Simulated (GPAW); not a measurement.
# BiOBr (P4/nmm): changed settings of a GW run in GPAW

A base run on BiOBr (P4/nmm), then changed inputs.

Program: GPAW 26.7.0. Level of theory: LDA and many-body steps on it, plane waves. Results are calculated unless marked as measured.

The database entry behind the starting cell differs from later determinations by our own check (0.1 to 0.3 % short, probably kX units), so it need not match the best structure at ambient conditions.

### 1. The starting structure

It takes space group P4/nmm (No. 129, tetragonal). The conventional cell has a = 3.916 Å, b = 3.916 Å, c = 8.077 Å, α = 90.00°, β = 90.00°, γ = 90.00°. Nearest to Bi lie 4 O at 2.32 Å and 4 Br at 3.18 Å. Nearest to Br lie 4 Bi at 3.18 Å. O has 4 Bi at 2.32 Å nearest. Farther neighbours and most contacts between anions are not listed.

Coordinates:

```xyz
6
Lattice="3.9160 0.0000 0.0000 0.0000 3.9160 0.0000 0.0000 0.0000 8.0770" Properties=species:S:1:pos:R:3 pbc="T T T"
Bi    0.0000    1.9580    1.2439
Bi    1.9580    0.0000    6.8331
Br    0.0000    1.9580    5.2743
Br    1.9580    0.0000    2.8027
O     0.0000    0.0000    0.0000
O     1.9580    1.9580    0.0000
```

The cell and positions come from the Crystallography Open Database and are kept as given unless a step says otherwise. Spin-orbit coupling is left out unless a step names it.

### 2. Base

This step: GPAW 26.7.0; G0W0 on LDA, plane waves, PAW.

G0W0 replaces the xc potential by the self-energy, built once from these orbitals. Only a window of levels is corrected, while the sums run over the empty bands that the input names.

run.py reads:

```python
import json
import numpy as np
from gpaw.mpi import world
from gpaw.response.g0w0 import G0W0

gw = G0W0('full.gpw',
    filename='gw',
    kpts=[0, 1, 7],
    bands=(26, 30),
    ecut=60,
    nbands=130,
    integrate_gamma='WS',
    ppa=True)
gw.calculate()
res = {mode: {k: v for k, v in r.items() if k != 'sigma_eskwn'}
       for mode, r in gw.all_results.items()}

if world.rank == 0:
    with open('result.json', 'w') as f:
        json.dump(res, f, default=lambda x: x.tolist())
```

Command:

```console
> mpirun -n 8 gpaw python run.py
```

Numbers of over 12 decimals in the logs are rounded to 6 here.

What it wrote:

```text
Using integrator: PointIntegrator
FrequencyGridDescriptor(from 0.000+0.000j to 0.000+27.211j eV, 2 points)
Nonperiodic BCs:  [False False False]
Using integrator: PointIntegrator
FrequencyGridDescriptor(from 0.000+0.000j to 0.000+27.211j eV, 2 points)
Nonperiodic BCs:  [False False False]
  ___  _ _ _
 |   || | | |
 | | || | | |
 |__ ||_____|
 |___|

BZ k-points: Symmetries present (total): 8

  [... matrices ...]
32 k-points: 4 x 4 x 2 Monkhorst-Pack grid + [1/8,1/8,1/4]
12 k-points in the irreducible part of the Brillouin zone
       k-points in crystal coordinates                weights
   0:     0.00000000    0.00000000    0.00000000          1/32
   1:     0.00000000    0.00000000    0.50000000          1/32
   2:     0.25000000    0.00000000    0.00000000          4/32
   3:     0.25000000    0.00000000    0.50000000          4/32
   4:     0.25000000    0.25000000    0.00000000          4/32
   5:     0.25000000    0.25000000    0.50000000          4/32
   6:     0.50000000    0.00000000    0.00000000          2/32
   7:     0.50000000    0.00000000    0.50000000          2/32
   8:     0.50000000    0.25000000    0.00000000          4/32
   9:     0.50000000    0.25000000    0.50000000          4/32
          ...
  11:     0.50000000    0.50000000    0.50000000          1/32

Distributing spins, k-points and bands (1 x 3 x 4) over 8 processes
Number of blocks: 1

Quasi particle states:
k-points (IBZ indices): [0, 1, 7]
Band range: (26, 30)
  [... matrices ...]
Computational parameters:
Plane wave cut-off: 60 eV
Number of bands: 130
Coulomb cutoff: None
Broadening: 0.1 eV

fxc modes: GW
Kernel: RPA
Using Godby-Needs plasmon-pole approximation:
  Fitting energy: i*E0, E0 = 1.000 Hartree
Summing all q:

Calculating screened Coulomb potential
No Coulomb truncation
FrequencyGridDescriptor(from 0.000+0.000j to 0.000+27.211j eV, 2 points)
Removing empty qpoint cache files...

Calculating chi0 body with:
    Ground state adapter containing:
    Number of spins: 1
    Number of kpoints: 32
    Number of irreducible kpoints: 12
    Number of completely occupied states: 28
    Number of partially occupied states: 28
    Occupied states memory: 11.8125 M / cpu

    Linear response parametrization:
    q_c: [0.0, 0.0, 0.0]
    Number of frequency points: 2
    Planewave cutoff: 60.0
    Number of bands: 130
    Number of planewaves: 151
    Broadening (eta): 1e-06
    comm.size: 8
    kncomm.size: 8
    blockcomm.size: 1

    Memory estimate of potentially large arrays:
        chi0_wGG: 0.695831 M / cpu
Integrating chi0 body.

Symmetries of q_c:
    Direct symmetries (Uq -> q): 8
    Indirect symmetries (TUq -> q): 8
In total 16 allowed symmetries.

  [... matrices ...]
12 groups of equivalent kpoints. 62.5% reduction.

Integral kind: response function
Integrating chi0 head and wings.

Symmetries of q_c:
    Direct symmetries (Uq -> q): 8
    Indirect symmetries (TUq -> q): 8
In total 16 allowed symmetries.

  [... matrices ...]
12 groups of equivalent kpoints. 62.5% reduction.

Integral kind: response function wings

Calculating chi0 body with:
    Ground state adapter containing:
    Number of spins: 1
    Number of kpoints: 32
    Number of irreducible kpoints: 12
    Number of completely occupied states: 28
    Number of partially occupied states: 28
    Occupied states memory: 11.8125 M / cpu

    Linear response parametrization:
[... the further q-points ...]

Results:
f:      Occupation numbers
eps:     KS-eigenvalues [eV]
vxc:     KS vxc [eV]
exx:     Exact exchange [eV]
sigma:   Self-energies [eV]
dsigma:  Self-energy derivatives
Z:       Renormalization factors
qp:      QP-energies [eV]

k-point 0 (0): (0.000, 0.000, 0.000)                GW
band       f     eps     vxc     exx   sigma  dsigma       Z      qp
                                                                   GW
  26   1.000   3.649 -16.363 -19.580   2.925  -0.264   0.791   3.418
  27   1.000   3.728 -15.997 -18.603   2.439  -0.250   0.800   3.594
  28   0.000   6.666 -14.854 -10.534  -3.071  -0.210   0.827   7.699
  29   0.000   7.574 -15.120 -10.881  -2.858  -0.216   0.822   8.709

k-point 1 (1): (0.000, 0.000, 0.500)                GW
band       f     eps     vxc     exx   sigma  dsigma       Z      qp
                                                                   GW
  26   1.000   3.966 -16.762 -19.977   2.922  -0.261   0.793   3.734
  27   1.000   4.286 -16.988 -19.727   2.586  -0.250   0.800   4.163
[...]
k-point 2 (7): (0.500, 0.000, 0.500)                GW
band       f     eps     vxc     exx   sigma  dsigma       Z      qp
                                                                   GW
[...]
27   1.000   4.338 -18.227 -20.998   2.890  -0.262   0.792   4.432
  28   0.000   8.479 -15.437 -10.990  -3.020  -0.226   0.816   9.643
  29   0.000   8.479 -15.437 -10.989  -3.020  -0.226   0.816   9.643
```

It took 64 s on 8 MPI ranks of Intel Xeon Platinum 8488C (Sapphire Rapids), shared host; peak memory 3.7 GiB.

This step gave:

| Item | Value |
| --- | --- |
| G0W0 gap on the points computed | 2.939 eV |
| least direct G0W0 gap on the computed points | 3.208 eV |
| Z at the valence top | 0.7924 |
| Z at the conduction bottom | 0.8274 |
| starting gap on the mesh | 2.139 eV |
| k of the valence top | 0.5, 0, 0.5 |
| k of the conduction bottom | 0, 0, 0.5 |

The gap on the mesh goes from 2.14 eV to 2.94 eV, a correction of +0.80 eV.

### 3. Point outside the list

run.py, as its differences from that of step 2:

```diff
@@ -7,6 +7,6 @@
     filename='gw',
-    kpts=[0, 1, 7],
+    kpts=[17],
     bands=(26, 30),
-    ecut=60,
-    nbands=130,
+    ecut=80,
+    nbands=201,
     integrate_gamma='WS',
```

Command:

```console
> mpirun -n 8 gpaw python run.py
```

What it wrote:

```text
Using integrator: PointIntegrator
FrequencyGridDescriptor(from 0.000+0.000j to 0.000+27.211j eV, 2 points)
Nonperiodic BCs:  [False False False]
Using integrator: PointIntegrator
FrequencyGridDescriptor(from 0.000+0.000j to 0.000+27.211j eV, 2 points)
Nonperiodic BCs:  [False False False]
  ___  _ _ _
 |   || | | |
 | | || | | |
 |__ ||_____|
 |___|

--- the script ended with ---
IndexError: index 17 is out of bounds for axis 0 with size 12
```

Run time: 15 s. Hardware: 8 MPI ranks; peak memory 1.4 GiB.

The run stopped with an error after 15 s.

The program's words: IndexError: index 17 is out of bounds for axis 0 with size 12

The fault put into this input: point outside the list.

### 4. Side by side

Times are wall times on 8 MPI ranks of Intel Xeon Platinum 8488C (Sapphire Rapids), shared host, good to a factor of about two.

| run | mesh | bands | screening cutoff (eV) | DFT gap (eV) | gap on the mesh (eV) | direct (eV) | time |
| --- | --- | --- | --- | --- | --- | --- | --- |
| base | 4×4×2 | 130 | 60 | 2.139 | 2.939 | 3.208 | 64 s |

### 5. Summary of results

| Quantity | Value |
| --- | --- |
| base | 2.939 eV |
| known limits | not at the basis limit; no spin-orbit coupling; coarse k mesh |

What this shows: Bands and cutoff are finite, so the gap is not at the basis limit. The miss can reach some tenths of an eV and take either sign; the mesh is an error of its own. These stock PAW sets were not made for GW; the filled d or f shell of Br lies in the frozen core, which bears on start and correction. In the G0W0 run levels were corrected at 3 k points alone, so a gap called «on the mesh» is the least over those, and an edge elsewhere would be missed. A denser mesh or path gives a starting gap of 2.08 eV: the GW mesh misses a band edge, so its gaps are not the fundamental one. The 4×4×2 mesh is coarse for this cell, which bears on the long-range parts of exchange and screening. Where an edge is built on 6p states of lead, bismuth or thallium, scalar-relativistic gaps usually stand too wide, by a few tenths to over one eV. The many-body steps are scalar-relativistic: spin-orbit coupling is not in them.

[Paths, hosts, dates, memory and timing lines, banners, echoed tables and standing remarks are left out of the program output.]

[Logs are printed without paths, hosts, clocks, repeated set-up lines and the standing remarks that a program may print on its own settings, such as how far it seeks lower states.]

[Runs of the session that timed out or met a known fault of the program may be left out.]

[Hosts, paths, dates, database ids (printed as entryN), source tags and the programs' standing remarks are cut or masked in the printed files.]
